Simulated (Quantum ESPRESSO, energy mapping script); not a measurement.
## MnPt: energy mapping under PBE, QE, GBRV

How strongly do the moments of MnPt couple under PBE, QE, GBRV? The plan is to run several orders and fit a Heisenberg model.

Method: PBE; plane waves, collinear spin, no spin–orbit coupling, in Quantum ESPRESSO 7.5.

## (1) Set-up

It takes space group P4/mmm (No. 123, tetragonal). The conventional cell has a = 2.830 Å, b = 2.830 Å, c = 3.660 Å, α = 90.00°, β = 90.00°, γ = 90.00°. Nearest to Mn lie 8 Pt at 2.71 Å and 4 Mn at 2.83 Å. Nearest to Pt lie 8 Mn at 2.71 Å and 4 Pt at 2.83 Å. Farther neighbours are not listed.

Coordinates:

```cif
data_structure
_symmetry_space_group_name_H-M 'P4/mmm'
_symmetry_Int_Tables_number 123
_cell_length_a 2.8300
_cell_length_b 2.8300
_cell_length_c 3.6600
_cell_angle_alpha 90.000
_cell_angle_beta 90.000
_cell_angle_gamma 90.000
_cell_volume 29.31
loop_
_atom_site_label
_atom_site_type_symbol
_atom_site_symmetry_multiplicity
_atom_site_Wyckoff_symbol
_atom_site_fract_x
_atom_site_fract_y
_atom_site_fract_z
_atom_site_occupancy
Mn1 Mn 1 a 0.00000 0.00000 0.00000 1
Pt1 Pt 1 d 0.50000 0.50000 0.50000 1
```

A plain semilocal functional is the cheapest rung. It tends to spread open shells too far. These runs use Quantum ESPRESSO.

## (2) Run 1 (parallel; cell A, 4 atoms)

Each cell gets its own parallel run on the same mesh, so that most of the mesh error cancels in the differences.

The potential files are GBRV's for PBE; pw.x takes the functional from them.

Contents of pw.in:

```
&control
  calculation = 'scf'
  prefix = 'pw'
  outdir = './tmp/'
  pseudo_dir = './pseudo/'
  verbosity = 'low'
/
&system
  ibrav = 0
  nat = 4
  ntyp = 2
  ecutwfc = 45
  ecutrho = 360
  nbnd = 52
  occupations = 'smearing'
  smearing = 'fd'
  degauss = 0.00734986
  nspin = 2
  starting_magnetization(1) = 0.2333
/
&electrons
  conv_thr = 1.0e-08
  electron_maxstep = 120
  mixing_beta = 0.3
  mixing_mode = 'plain'
/
ATOMIC_SPECIES
  Mn 54.9380 Mn.upf
  Pt 195.0840 Pt.upf
CELL_PARAMETERS angstrom
  -2.83000000 0.00000000 0.00000000
  0.00000000 2.83000000 3.66000000
  0.00000000 2.83000000 -3.66000000
ATOMIC_POSITIONS crystal
  Mn 0.00000000 0.00000000 0.00000000
  Mn 0.00000000 0.50000000 0.50000000
  Pt 0.50000000 0.50000000 0.00000000
  Pt 0.50000000 0.00000000 0.50000000
K_POINTS automatic
  12 8 8 0 0 0
```

The run is started by

```console
$ OMP_NUM_THREADS=1 mpirun -n 8 pw.x -nk 8 -in pw.in > pw.out
```

What it wrote:

```text
Program PWSCF v.7.5 starts
[...]
unit-cell volume          =     395.6221 (a.u.)^3
     number of atoms/cell      =            4
[...]
number of electrons       =        62.00
     number of Kohn-Sham states=           52
     kinetic-energy cutoff     =      45.0000  Ry
     charge density cutoff     =     360.0000  Ry
     scf convergence threshold =      1.0E-08
[...]
Exchange-correlation=  SLA  PW   PBX  PBC
[...]
atomic species   magnetization
[...]
8 Sym. Ops., with inversion, found
[...]
number of k points=   147  Fermi-Dirac smearing, width (Ry)=  0.0073
[...]
iteration #  1     ecut=    45.00 Ry     beta= 0.30
[...]
total energy              =    -843.18389257 Ry
     estimated scf accuracy    <       4.74818107 Ry
     total magnetization       =     4.92 Bohr mag/cell
     absolute magnetization    =     5.31 Bohr mag/cell
     iteration #  2     ecut=    45.00 Ry     beta= 0.30
[...]
total energy              =    -843.44330817 Ry
     estimated scf accuracy    <       1.78314266 Ry
     total magnetization       =     6.64 Bohr mag/cell
     absolute magnetization    =     6.70 Bohr mag/cell
     iteration #  3     ecut=    45.00 Ry     beta= 0.30
[...]
total energy              =    -843.64266994 Ry
     estimated scf accuracy    <       2.29284989 Ry
     total magnetization       =     5.78 Bohr mag/cell
     absolute magnetization    =     5.97 Bohr mag/cell
     iteration #  4     ecut=    45.00 Ry     beta= 0.30
[...]
total energy              =    -843.88991797 Ry
     estimated scf accuracy    <       0.05696495 Ry
     total magnetization       =     7.70 Bohr mag/cell
     absolute magnetization    =     7.79 Bohr mag/cell
     iteration #  5     ecut=    45.00 Ry     beta= 0.30
[...]
total energy              =    -843.90033363 Ry
     estimated scf accuracy    <       0.02418993 Ry
     total magnetization       =     7.76 Bohr mag/cell
     absolute magnetization    =     7.86 Bohr mag/cell
     iteration #  6     ecut=    45.00 Ry     beta= 0.30
[...]
total energy              =    -843.90572161 Ry
     estimated scf accuracy    <       0.00698541 Ry
     total magnetization       =     8.19 Bohr mag/cell
     absolute magnetization    =     8.36 Bohr mag/cell
     iteration #  7     ecut=    45.00 Ry     beta= 0.30
[...]
total energy              =    -843.90687478 Ry
     estimated scf accuracy    <       0.00212129 Ry
     total magnetization       =     8.22 Bohr mag/cell
     absolute magnetization    =     8.39 Bohr mag/cell
     iteration #  8     ecut=    45.00 Ry     beta= 0.30
[...]
total energy              =    -843.90738736 Ry
     estimated scf accuracy    <       0.00173575 Ry
     total magnetization       =     8.28 Bohr mag/cell
     absolute magnetization    =     8.46 Bohr mag/cell
     iteration #  9     ecut=    45.00 Ry     beta= 0.30
[...]
total energy              =    -843.90770078 Ry
     estimated scf accuracy    <       0.00014432 Ry
     total magnetization       =     8.36 Bohr mag/cell
     absolute magnetization    =     8.56 Bohr mag/cell
     iteration # 10     ecut=    45.00 Ry     beta= 0.30
[...]
total energy              =    -843.90772136 Ry
     estimated scf accuracy    <       0.00004977 Ry
     total magnetization       =     8.37 Bohr mag/cell
     absolute magnetization    =     8.57 Bohr mag/cell
     iteration # 11     ecut=    45.00 Ry     beta= 0.30
[...]
total energy              =    -843.90773434 Ry
     estimated scf accuracy    <       0.00001165 Ry
     total magnetization       =     8.38 Bohr mag/cell
     absolute magnetization    =     8.58 Bohr mag/cell
     iteration # 12     ecut=    45.00 Ry     beta= 0.30
[...]
total energy              =    -843.90773556 Ry
     estimated scf accuracy    <       0.00000197 Ry
     total magnetization       =     8.38 Bohr mag/cell
     absolute magnetization    =     8.58 Bohr mag/cell
     iteration # 13     ecut=    45.00 Ry     beta= 0.30
[...]
total energy              =    -843.90773620 Ry
     estimated scf accuracy    <       0.00000005 Ry
     total magnetization       =     8.38 Bohr mag/cell
     absolute magnetization    =     8.58 Bohr mag/cell
     iteration # 14     ecut=    45.00 Ry     beta= 0.30
[...]
total energy              =    -843.90773623 Ry
     estimated scf accuracy    <       0.00000002 Ry
     total magnetization       =     8.38 Bohr mag/cell
     absolute magnetization    =     8.58 Bohr mag/cell
     iteration # 15     ecut=    45.00 Ry     beta= 0.30
[...]
Magnetic moment per site  (integrated on atomic sphere of radius R)
     atom   1 (R=0.395)  charge= 13.6094  magn=  3.7409
     atom   2 (R=0.395)  charge= 13.6094  magn=  3.7409
     atom   3 (R=0.395)  charge= 13.8948  magn=  0.3689
     atom   4 (R=0.395)  charge= 13.8948  magn=  0.3689
     End of self-consistent calculation
     Number of k-points >= 100: set verbosity='high' to print the bands.
     the Fermi energy is    18.9577 ev
!    total energy              =    -843.90773625 Ry
     estimated scf accuracy    <          2.9E-10 Ry
     smearing contrib. (-TS)   =      -0.00631258 Ry
     internal energy E=F+TS    =    -843.90142366 Ry
     The total energy is F=E-TS. E is the sum of the following terms:
     one-electron contribution =    -238.14554822 Ry
     hartree contribution      =     161.99529951 Ry
     xc contribution           =    -167.27223631 Ry
     ewald contribution        =    -600.47893865 Ry
     total magnetization       =     8.38 Bohr mag/cell
     absolute magnetization    =     8.58 Bohr mag/cell
     convergence has been achieved in  15 iterations
=------------------------------------------------------------------------------=
   JOB DONE.
=------------------------------------------------------------------------------=
```

Elapsed: 77 s, on 8 MPI ranks of Arm Neoverse V2, shared host; peak memory 1.2 GiB.

Spin moment in the sphere by atom:

| atom | spin moment in the sphere (μB) |
| --- | --- |
| Mn1 | 3.74 |
| Mn2 | 3.74 |
| Pt3 | 0.37 |
| Pt4 | 0.37 |

The run ends ferromagnetic.

## (3) Order 2: compensated +−, cell A of 4 atoms

This order reverses 2 of the 4 neighbours at 2.83 Å, 2 of the 2 neighbours at 3.66 Å and 4 of the 4 neighbours at 4.00 Å, counted for an average magnetic atom.

pw.in, as its differences from that of step 2:

```diff
@@ -10,6 +10,6 @@
   nat = 4
-  ntyp = 2
+  ntyp = 3
   ecutwfc = 45
   ecutrho = 360
-  nbnd = 52
+  nbnd = 49
   occupations = 'smearing'
@@ -19,2 +19,3 @@
   starting_magnetization(1) = 0.2333
+  starting_magnetization(2) = -0.2333
 /
@@ -27,3 +28,4 @@
 ATOMIC_SPECIES
-  Mn 54.9380 Mn.upf
+  Mn1 54.9380 Mn.upf
+  Mn2 54.9380 Mn.upf
   Pt 195.0840 Pt.upf
@@ -34,4 +36,4 @@
 ATOMIC_POSITIONS crystal
-  Mn 0.00000000 0.00000000 0.00000000
-  Mn 0.00000000 0.50000000 0.50000000
+  Mn1 0.00000000 0.00000000 0.00000000
+  Mn2 0.00000000 0.50000000 0.50000000
   Pt 0.50000000 0.50000000 0.00000000
```

What it wrote:

```text
[banner, memory and clock lines left out]
Program PWSCF v.7.5 starts
[...]
unit-cell volume          =     395.6221 (a.u.)^3
     number of atoms/cell      =            4
[...]
number of electrons       =        62.00
     number of Kohn-Sham states=           49
     kinetic-energy cutoff     =      45.0000  Ry
     charge density cutoff     =     360.0000  Ry
     scf convergence threshold =      1.0E-08
[...]
Exchange-correlation=  SLA  PW   PBX  PBC
[...]
atomic species   magnetization
[...]
8 Sym. Ops., with inversion, found
[...]
number of k points=   147  Fermi-Dirac smearing, width (Ry)=  0.0073
[...]
iteration #  1     ecut=    45.00 Ry     beta= 0.30
[...]
total energy              =    -843.23096038 Ry
     estimated scf accuracy    <       4.67254430 Ry
     total magnetization       =     0.00 Bohr mag/cell
     absolute magnetization    =     5.43 Bohr mag/cell
     iteration #  2     ecut=    45.00 Ry     beta= 0.30
[...]
total energy              =    -843.48725073 Ry
     estimated scf accuracy    <       1.62898685 Ry
     total magnetization       =    -0.00 Bohr mag/cell
     absolute magnetization    =     6.62 Bohr mag/cell
     iteration #  3     ecut=    45.00 Ry     beta= 0.30
[...]
total energy              =    -843.64937377 Ry
     estimated scf accuracy    <       2.36050970 Ry
     total magnetization       =     0.00 Bohr mag/cell
     absolute magnetization    =     5.81 Bohr mag/cell
[...]
total energy              =    -843.91454230 Ry
[...]
iteration # 13     ecut=    45.00 Ry     beta= 0.30
[...]
total energy              =    -843.91454250 Ry
     estimated scf accuracy    <       0.00000001 Ry
     total magnetization       =    -0.00 Bohr mag/cell
     absolute magnetization    =     7.85 Bohr mag/cell
     iteration # 14     ecut=    45.00 Ry     beta= 0.30
[...]
Magnetic moment per site  (integrated on atomic sphere of radius R)
     atom   1 (R=0.395)  charge= 13.6052  magn=  3.6953
     atom   2 (R=0.395)  charge= 13.6052  magn= -3.6953
     atom   3 (R=0.395)  charge= 13.8916  magn=  0.0000
     atom   4 (R=0.395)  charge= 13.8916  magn=  0.0000
     End of self-consistent calculation
     Number of k-points >= 100: set verbosity='high' to print the bands.
     the Fermi energy is    19.1435 ev
!    total energy              =    -843.91454251 Ry
     estimated scf accuracy    <          3.8E-09 Ry
     smearing contrib. (-TS)   =      -0.00672446 Ry
     internal energy E=F+TS    =    -843.90781805 Ry
     The total energy is F=E-TS. E is the sum of the following terms:
     one-electron contribution =    -237.97812173 Ry
     hartree contribution      =     161.76234254 Ry
     xc contribution           =    -167.21310021 Ry
     ewald contribution        =    -600.47893865 Ry
     total magnetization       =    -0.00 Bohr mag/cell
     absolute magnetization    =     7.85 Bohr mag/cell
     convergence has been achieved in  14 iterations
```

Wall time 69 s (8 MPI ranks); peak memory 1.2 GiB.

Spin moment in the sphere by atom:

| atom | spin moment in the sphere (μB) |
| --- | --- |
| Mn1 | 3.70 |
| Mn2 | -3.70 |
| Pt3 | 0.00 |
| Pt4 | 0.00 |

The run ends antiferromagnetic, 44.90 meV a magnetic atom below the parallel order of its cell (energies taken at zero occupation width, not the printed F).

## (4) Run 3 (parallel; cell B, 4 atoms)

A new cell needs its own zero of energy.

This run holds the same structure in another cell (b 4.626 → 2.830 Å, c 4.626 → 7.320 Å, α 104.6 → 90.0°).

Contents of pw.in:

```
&control
  calculation = 'scf'
  prefix = 'pw'
  outdir = './tmp/'
  pseudo_dir = './pseudo/'
  verbosity = 'low'
/
&system
  ibrav = 0
  nat = 4
  ntyp = 2
  ecutwfc = 45
  ecutrho = 360
  nbnd = 52
  occupations = 'smearing'
  smearing = 'fd'
  degauss = 0.00734986
  nspin = 2
  starting_magnetization(1) = 0.2333
/
&electrons
  conv_thr = 1.0e-08
  electron_maxstep = 120
  mixing_beta = 0.3
  mixing_mode = 'plain'
/
ATOMIC_SPECIES
  Mn 54.9380 Mn.upf
  Pt 195.0840 Pt.upf
CELL_PARAMETERS angstrom
  2.83000000 0.00000000 0.00000000
  0.00000000 2.83000000 0.00000000
  0.00000000 0.00000000 7.32000000
ATOMIC_POSITIONS crystal
  Mn 0.00000000 0.00000000 0.00000000
  Mn 0.00000000 0.00000000 0.50000000
  Pt 0.50000000 0.50000000 0.25000000
  Pt 0.50000000 0.50000000 0.75000000
K_POINTS automatic
  12 12 5 0 0 0
```

What it wrote:

```text
[banner, memory and clock lines left out]
Program PWSCF v.7.5 starts
[...]
unit-cell volume          =     395.6221 (a.u.)^3
     number of atoms/cell      =            4
[...]
number of electrons       =        62.00
     number of Kohn-Sham states=           52
     kinetic-energy cutoff     =      45.0000  Ry
     charge density cutoff     =     360.0000  Ry
[...]
internal energy E=F+TS    =    -843.90216596 Ry
     The total energy is F=E-TS. E is the sum of the following terms:
     one-electron contribution =    -238.14318209 Ry
     hartree contribution      =     161.99315702 Ry
     xc contribution           =    -167.27320224 Ry
     ewald contribution        =    -600.47893865 Ry
     total magnetization       =     8.39 Bohr mag/cell
     absolute magnetization    =     8.59 Bohr mag/cell
     convergence has been achieved in  14 iterations
[key lines of the parts left out:]
!    total energy              =    -843.90806029 Ry
the Fermi energy is    18.9565 ev
```

Wall time 40 s (8 MPI ranks); peak memory 1 GiB.

The run ends ferromagnetic. For each magnetic atom its energy differs from the parallel run of the first cell by -3.63 meV, an error that one common reference would have brought in.

## (5) Compensated +− start in cell B (4 atoms)

This order reverses 0 of the 4 neighbours at 2.83 Å, 2 of the 2 neighbours at 3.66 Å and 0 of the 4 neighbours at 4.00 Å, counted for an average magnetic atom.

pw.in, as its differences from that of step 4:

```diff
@@ -10,6 +10,6 @@
   nat = 4
-  ntyp = 2
+  ntyp = 3
   ecutwfc = 45
   ecutrho = 360
-  nbnd = 52
+  nbnd = 49
   occupations = 'smearing'
@@ -19,2 +19,3 @@
   starting_magnetization(1) = 0.2333
+  starting_magnetization(2) = -0.2333
 /
@@ -27,3 +28,4 @@
 ATOMIC_SPECIES
-  Mn 54.9380 Mn.upf
+  Mn1 54.9380 Mn.upf
+  Mn2 54.9380 Mn.upf
   Pt 195.0840 Pt.upf
@@ -34,4 +36,4 @@
 ATOMIC_POSITIONS crystal
-  Mn 0.00000000 0.00000000 0.00000000
-  Mn 0.00000000 0.00000000 0.50000000
+  Mn1 0.00000000 0.00000000 0.00000000
+  Mn2 0.00000000 0.00000000 0.50000000
   Pt 0.50000000 0.50000000 0.25000000
```

What it wrote:

```text
[banner, memory and clock lines left out]
Program PWSCF v.7.5 starts
[...]
unit-cell volume          =     395.6221 (a.u.)^3
     number of atoms/cell      =            4
[...]
number of electrons       =        62.00
     number of Kohn-Sham states=           49
     kinetic-energy cutoff     =      45.0000  Ry
     charge density cutoff     =     360.0000  Ry
[...]
internal energy E=F+TS    =    -843.91099298 Ry
     The total energy is F=E-TS. E is the sum of the following terms:
     one-electron contribution =    -238.12294216 Ry
     hartree contribution      =     161.94893842 Ry
     xc contribution           =    -167.25805059 Ry
     ewald contribution        =    -600.47893865 Ry
     total magnetization       =     0.00 Bohr mag/cell
     absolute magnetization    =     8.13 Bohr mag/cell
     convergence has been achieved in  14 iterations
[key lines of the parts left out:]
!    total energy              =    -843.91722686 Ry
the Fermi energy is    19.0472 ev
```

Wall time 39 s (8 MPI ranks); peak memory 1.1 GiB.

The run ends antiferromagnetic, 61.20 meV a magnetic atom below the parallel order of its cell (energies taken at zero occupation width, not the printed F).

## (6) Order 5: parallel, cell C of 4 atoms

The parallel order again, as the reference for this cell.

This run holds the same structure in another cell (a 2.830 → 3.660 Å, b 2.830 → 4.002 Å, c 7.320 → 4.002 Å).

Contents of pw.in:

```
&control
  calculation = 'scf'
  prefix = 'pw'
  outdir = './tmp/'
  pseudo_dir = './pseudo/'
  verbosity = 'low'
/
&system
  ibrav = 0
  nat = 4
  ntyp = 2
  ecutwfc = 45
  ecutrho = 360
  nbnd = 52
  occupations = 'smearing'
  smearing = 'fd'
  degauss = 0.00734986
  nspin = 2
  starting_magnetization(1) = 0.2333
/
&electrons
  conv_thr = 1.0e-08
  electron_maxstep = 120
  mixing_beta = 0.3
  mixing_mode = 'plain'
/
ATOMIC_SPECIES
  Mn 54.9380 Mn.upf
  Pt 195.0840 Pt.upf
CELL_PARAMETERS angstrom
  0.00000000 0.00000000 -3.66000000
  2.83000000 2.83000000 0.00000000
  2.83000000 -2.83000000 0.00000000
ATOMIC_POSITIONS crystal
  Mn 0.00000000 0.00000000 0.00000000
  Mn 0.00000000 0.50000000 0.50000000
  Pt 0.50000000 0.50000000 0.00000000
  Pt 0.50000000 0.00000000 0.50000000
K_POINTS automatic
  9 8 8 0 0 0
```

What it wrote:

```text
[banner, memory and clock lines left out]
Program PWSCF v.7.5 starts
[...]
unit-cell volume          =     395.6221 (a.u.)^3
     number of atoms/cell      =            4
[...]
number of electrons       =        62.00
     number of Kohn-Sham states=           52
     kinetic-energy cutoff     =      45.0000  Ry
     charge density cutoff     =     360.0000  Ry
[...]
internal energy E=F+TS    =    -843.90045825 Ry
     The total energy is F=E-TS. E is the sum of the following terms:
     one-electron contribution =    -238.15282198 Ry
     hartree contribution      =     162.00437891 Ry
     xc contribution           =    -167.27307652 Ry
     ewald contribution        =    -600.47893865 Ry
     total magnetization       =     8.38 Bohr mag/cell
     absolute magnetization    =     8.58 Bohr mag/cell
     convergence has been achieved in  14 iterations
[key lines of the parts left out:]
!    total energy              =    -843.90735958 Ry
the Fermi energy is    18.9676 ev
```

Elapsed: 39 s, on 8 MPI ranks; peak memory 0.97 GiB.

The run ends ferromagnetic. For each magnetic atom its energy differs from the parallel run of the first cell by 4.57 meV, an error that one common reference would have brought in.

## (7) Order 6: compensated +−, cell C of 4 atoms

This order reverses 4 of the 4 neighbours at 2.83 Å, 0 of the 2 neighbours at 3.66 Å and 0 of the 4 neighbours at 4.00 Å, counted for an average magnetic atom.

pw.in, as its differences from that of step 6:

```diff
@@ -10,6 +10,6 @@
   nat = 4
-  ntyp = 2
+  ntyp = 3
   ecutwfc = 45
   ecutrho = 360
-  nbnd = 52
+  nbnd = 49
   occupations = 'smearing'
@@ -19,2 +19,3 @@
   starting_magnetization(1) = 0.2333
+  starting_magnetization(2) = -0.2333
 /
@@ -27,3 +28,4 @@
 ATOMIC_SPECIES
-  Mn 54.9380 Mn.upf
+  Mn1 54.9380 Mn.upf
+  Mn2 54.9380 Mn.upf
   Pt 195.0840 Pt.upf
@@ -34,4 +36,4 @@
 ATOMIC_POSITIONS crystal
-  Mn 0.00000000 0.00000000 0.00000000
-  Mn 0.00000000 0.50000000 0.50000000
+  Mn1 0.00000000 0.00000000 0.00000000
+  Mn2 0.00000000 0.50000000 0.50000000
   Pt 0.50000000 0.50000000 0.00000000
```

What it wrote:

```text
[banner, memory and clock lines left out]
Program PWSCF v.7.5 starts
[...]
unit-cell volume          =     395.6221 (a.u.)^3
     number of atoms/cell      =            4
[...]
number of electrons       =        62.00
     number of Kohn-Sham states=           49
     kinetic-energy cutoff     =      45.0000  Ry
     charge density cutoff     =     360.0000  Ry
[...]
internal energy E=F+TS    =    -843.95401564 Ry
     The total energy is F=E-TS. E is the sum of the following terms:
     one-electron contribution =    -237.84912106 Ry
     hartree contribution      =     161.56339408 Ry
     xc contribution           =    -167.18935001 Ry
     ewald contribution        =    -600.47893865 Ry
     total magnetization       =     0.00 Bohr mag/cell
     absolute magnetization    =     7.89 Bohr mag/cell
     convergence has been achieved in  13 iterations
[key lines of the parts left out:]
!    total energy              =    -843.95609157 Ry
the Fermi energy is    19.3755 ev
```

Wall time 35 s (8 MPI ranks); peak memory 0.96 GiB.

The run ends antiferromagnetic, 347.93 meV a magnetic atom below the parallel order of its cell (energies taken at zero occupation width, not the printed F).

(Continued in part 2 of 2.)

[Logs and program files are shortened in this print: banners, set-up blocks, solver, clock and traceback lines can be left out without a mark of their own.]

[Logs are printed without paths, hosts, clocks, repeated set-up lines and the standing remarks that a program may print on its own settings, such as how far it seeks lower states.]

[Hosts, paths, dates, database ids (printed as entryN), source tags and the programs' standing remarks are cut or masked in the printed files.]

[Where a cell is said to come from a database of computed structures, the database is the Materials Project.]
